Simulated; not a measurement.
## How many bands does the GW gap of GeSe (Pnma) need?

Wanted: a G0W0 gap for GeSe (Pnma) that is converged in bands and cutoff, or an estimate of the limit.

Program: an electronic-structure code. Level of theory: G0W0 on PBE, plane waves, PAW. Results are calculated unless marked as measured.

Report form: the programs' logs are mostly left out.

The database entry behind the starting cell differs from later determinations by our own check (about 0.3 % short), so it need not match the best structure at ambient conditions.

## (1) The starting structure

It takes space group Pnma (No. 62, orthorhombic). The conventional cell has a = 10.790 Å, b = 3.820 Å, c = 4.380 Å, α = 90.00°, β = 90.00°, γ = 90.00°. Ge has 3 Se at 2.54 to 2.58 Å nearest. Nearest to Se lie 3 Ge at 2.54 to 2.58 Å. Farther neighbours and most contacts between anions are not listed.

The cell and positions come from the Crystallography Open Database and are kept as given unless a step says otherwise. The default PAW set here is soft_2. Its files were made with PBE.

## (2) 176 empty bands, screening to 57 eV

G0W0 replaces the xc potential by the self-energy, built once from these orbitals. Only a window of levels is corrected, while the sums run over the empty bands that the input names.

The input, input.yaml:

```yaml
crystal:
  lattice:
    - [10.79, 0.0, 0.0]
    - [0.0, 3.82, 0.0]
    - [0.0, 0.0, 4.38]
  atoms:
    - { symbol: Ge, position: [0.121, 0.75, 0.894] }
    - { symbol: Ge, position: [0.621, 0.75, 0.606] }
    - { symbol: Ge, position: [0.379, 0.25, 0.394] }
    - { symbol: Ge, position: [0.879, 0.25, 0.106] }
    - { symbol: Se, position: [0.852, 0.75, 0.497] }
    - { symbol: Se, position: [0.352, 0.75, 0.003] }
    - { symbol: Se, position: [0.648, 0.25, 0.997] }
    - { symbol: Se, position: [0.148, 0.25, 0.503] }
kpoints:
  mp_grid: { grid: [2, 4, 4] }
hamiltonian:
  xc: pbe
scf:
  occupations: { method: fixed }
gw:
  n_empty_bands: 176
  ecut_chi: 57
  qp_bands: [v2, c2]
  qp_kpoints: band_edges
  screening: { model: contour_deformation }
```

Started as:

```console
$ dft run input.yaml --threads 3 --pin off --max-ram 92160MiB --backend cuda --events-out ev --progress --plain --runs-dir out --devices 1 --max-vram 13GiB  # rebuilt from the run's record
```

Elapsed: 26 s, on 1 × NVIDIA H100 80GB HBM3 (shared by 6 runs) with 3 threads of AMD EPYC 7R13 (Zen 3), shared host; peak memory 1.5 GiB.

This step gave:

```yaml
bands_summed: 236
rpa_eps_infinity_on_this_mesh_eigenvalues: 13.22, 14.19, 21.66
plane_waves_in_the_screening_matrix: 189
q_points_in_the_mesh: 32
g0w0_gap_on_the_mesh: 0.9664 eV
k_of_the_valence_top: 0, 0, 0
k_of_the_conduction_bottom: 0, 0, 0
starting_gap_on_the_mesh: 0.7349 eV
z_at_the_valence_top: 0.7578
z_at_the_conduction_bottom: 0.7732
least_direct_g0w0_gap_on_the_computed_points: 0.9664 eV
```

The gap on the mesh goes from 0.73 eV to 0.97 eV, a correction of +0.23 eV. Between the two edge states, bare exchange in place of the xc potential would open the gap by 4.85 eV, and correlation takes back 4.61 eV.

## (3) 498 empty bands, screening to 114 eV

Bands and screening cutoff are moved together, since each hides the error of the other.

input.yaml, as its differences from that of step 2:

```diff
@@ -21,4 +21,4 @@
 gw:
-  n_empty_bands: 176
-  ecut_chi: 57
+  n_empty_bands: 498
+  ecut_chi: 114
   qp_bands: [v2, c2]
```

Run time: 43 s. Hardware: 1 × NVIDIA H100 80GB HBM3 (shared by 6 runs) with 3 threads; peak memory 2.6 GiB.

Numbers from this step:

```
bands summed                                 : 558
RPA ε∞ on this mesh (eigenvalues)            : 13.16, 14.10, 21.59
plane waves in the screening matrix          : 507
q-points in the mesh                         : 32
G0W0 gap on the mesh                         : 1.098 eV
k of the valence top                         : 0, 0, 0
k of the conduction bottom                   : 0, 0, 0
starting gap on the mesh                     : 0.7349 eV
Z at the valence top                         : 0.7542
Z at the conduction bottom                   : 0.7721
least direct G0W0 gap on the computed points : 1.098 eV
```

Against the run with 2×4×4 mesh, 176 empty bands, screening to 57 eV, the gap moves by +0.13 eV.

## (4) 1073 empty bands, screening to 190 eV

input.yaml, as its differences from that of step 3:

```diff
@@ -21,4 +21,4 @@
 gw:
-  n_empty_bands: 498
-  ecut_chi: 114
+  n_empty_bands: 1073
+  ecut_chi: 190.0
   qp_bands: [v2, c2]
```

The job ended after 2.6 min (1 × NVIDIA H100 80GB HBM3 (shared by 6 runs) with 3 threads; peak memory 5.8 GiB).

This step gave:

| Item | Value |
| --- | --- |
| bands summed | 1133 |
| RPA ε∞ on this mesh (eigenvalues) | 13.15, 14.09, 21.59 |
| plane waves in the screening matrix | 1077 |
| G0W0 gap on the mesh | 1.167 eV |
| k of the valence top | 0, 0, 0 |
| k of the conduction bottom | 0, 0, 0 |
| starting gap on the mesh | 0.7349 eV |
| least direct G0W0 gap on the computed points | 1.167 eV |

Against the run with 2×4×4 mesh, 498 empty bands, screening to 114 eV, the gap moves by +0.07 eV.

## (5) Changing the frequency model: 2×4×4 mesh, 1073 empty bands, screening to 190 eV, plasmon pole

A plasmon pole stands in for the full frequency dependence of the screening; this run shows what that costs in accuracy.

input.yaml, as its differences from that of step 4:

```diff
@@ -25,2 +25,2 @@
   qp_kpoints: band_edges
-  screening: { model: contour_deformation }
+  screening: { model: godby_needs }
```

Run time: 4.3 min. Hardware: 1 × NVIDIA H100 80GB HBM3 (shared by 6 runs) with 3 threads; peak memory 6.4 GiB.

This step gave:

| Property | Result |
| --- | --- |
| bands summed | 1133 |
| plasmon-pole fit frequency | 30.27 eV |
| RPA ε∞ on this mesh (eigenvalues) | 13.15, 14.09, 21.59 |
| plane waves in the screening matrix | 1077 |
| G0W0 gap on the mesh | 1.126 eV |
| k of the valence top | 0, 0, 0 |
| k of the conduction bottom | 0, 0, 0 |
| starting gap on the mesh | 0.7349 eV |
| least direct G0W0 gap on the computed points | 1.126 eV |

Against the run with 2×4×4 mesh, 1073 empty bands, screening to 190 eV, the gap moves by −0.04 eV.

## (6) Changing the files and raising the bands: 2×4×4 mesh, 1591 empty bands, screening to 247 eV, hard PAW files

Other atomic data (hard PAW) test the pseudisation: the cutoff goes from 420 to 820 eV, with the same valence electrons. Bands and screening cutoff change too, so the step is no clean test of the files.

input.yaml, as its differences from that of step 5:

```diff
@@ -18,2 +18,3 @@
   xc: pbe
+  pseudopotentials: { kind: paw, source: dft }
 scf:
@@ -21,6 +22,6 @@
 gw:
-  n_empty_bands: 1073
-  ecut_chi: 190.0
+  n_empty_bands: 1591
+  ecut_chi: 247.0
   qp_bands: [v2, c2]
   qp_kpoints: band_edges
-  screening: { model: godby_needs }
+  screening: { model: contour_deformation }
```

Wall time 5.8 min (1 × NVIDIA H100 80GB HBM3 (shared by 6 runs) with 3 threads); peak memory 14 GiB; 10 min of CPU time.

This step gave:

- bands summed: 1651
- RPA ε∞ on this mesh (eigenvalues): 13.16, 14.10, 21.60
- plane waves in the screening matrix: 1589
- G0W0 gap on the mesh: 1.191 eV
- k of the valence top: 0, 0, 0
- k of the conduction bottom: 0, 0, 0
- starting gap on the mesh: 0.7348 eV
- least direct G0W0 gap on the computed points: 1.191 eV

Against the run with 2×4×4 mesh, 1073 empty bands, screening to 190 eV, the gap moves by +0.02 eV.

## (7) Convergence and cost

Times are wall times on 1 × NVIDIA H100 80GB HBM3 (shared by 6 runs) with 3 threads of AMD EPYC 7R13 (Zen 3), shared host, good to a factor of about two.

```
 mesh        files            frequency  bands summed  cutoff (eV)  start (eV)  G0W0 (eV)     time  host memory (GiB)
2×4×4  default PAW  contour deformation           236           57       0.735      0.966     26 s                1.5
2×4×4  default PAW  contour deformation           558          114       0.735      1.098     43 s                2.6
2×4×4  default PAW  contour deformation          1133          190       0.735      1.167  2.6 min                5.8
2×4×4  default PAW         plasmon pole          1133          190       0.735      1.126  4.3 min                6.4
2×4×4     hard PAW  contour deformation          1651          247       0.735      1.191  5.8 min                 14
```

The parts of the quasiparticle energy at the two band edges (eV; QP = start + Σx + Σc − Vxc):

| run | edge | start | Σx | Σc | Vxc | Z | QP |
| --- | --- | --- | --- | --- | --- | --- | --- |
| 236 bands | valence top | 8.79 | -16.49 | 1.43 | -15.09 | 0.76 | 8.82 |
| 236 bands | conduction bottom | 9.53 | -8.66 | -3.18 | -12.10 | 0.77 | 9.79 |
| 558 bands | valence top | 8.79 | -16.49 | 1.03 | -15.09 | 0.75 | 8.42 |
| 558 bands | conduction bottom | 9.53 | -8.66 | -3.45 | -12.10 | 0.77 | 9.52 |
| 1133 bands | valence top | 8.79 | -16.49 | 0.84 | -15.09 | 0.75 | 8.23 |
| 1133 bands | conduction bottom | 9.53 | -8.66 | -3.57 | -12.10 | 0.77 | 9.40 |

## (8) Summary of results

```
236 bands, 57 eV                    : 0.966 eV
558 bands, 114 eV                   : 1.098 eV
1133 bands, 190 eV                  : 1.167 eV
estimated limit in bands and cutoff : 1.23 eV
mesh and start                      : 2×4×4, PBE
```

**Reading.** A line in one over the bands through the two highest rungs gives 1.23 eV, +0.07 eV from the top rung; the pair below gives 1.19 eV, so the estimate is still climbing. The rungs stand 0.27 eV (236 bands), 0.14 eV (558 bands) and 0.07 eV (1133 bands) from it. From 236 to 1133 bands the gap moves by +0.20 eV while the time grows 6.0-fold. Σc changes by −0.58 eV at the valence top and −0.38 eV at the conduction bottom, so the levels themselves move more than the gap between them. The plasmon-pole model gives −0.04 eV against contour deformation, 10 % of the correction, and saved no time in this program. With hard PAW files and 1651 bands the gap is 1.19 eV; the line for the default PAW files gives 1.19 eV at that count, a difference of +0.003 eV that holds the line's own error too. The cheapest rung within 0.1 eV of this estimate is that with 1133 bands (2.6 min). The 2×4×4 mesh misses a band edge: over a band path and its finer mesh (run apart) the PBE gap is 0.64 eV, so the G0W0 gap over the zone may lie about 0.10 eV below its value on the mesh. The 2×4×4 mesh is coarse for this cell (its supercell is 15 Å along the shortest edge). The RPA ε∞ on it, from the PBE start, is 13.15, 14.09 and 21.59; such meshes misread the long-range screening, most where the gap is narrow. The many-body steps are scalar-relativistic: spin-orbit coupling is not in them.

[Paths, hosts, dates, memory and timing lines, banners, echoed tables and standing remarks are left out of the program output.]

[Logs are printed without paths, hosts, clocks, repeated set-up lines and the standing remarks that a program may print on its own settings, such as how far it seeks lower states.]

[Runs of the session that timed out or met a known fault of the program may be left out.]

[Cells called generated may have been cut or substituted from an entry of the Crystallography Open Database or the Materials Project.]

[Hosts, paths, dates, database ids (printed as entryN), source tags and the programs' standing remarks are cut or masked in the printed files.]
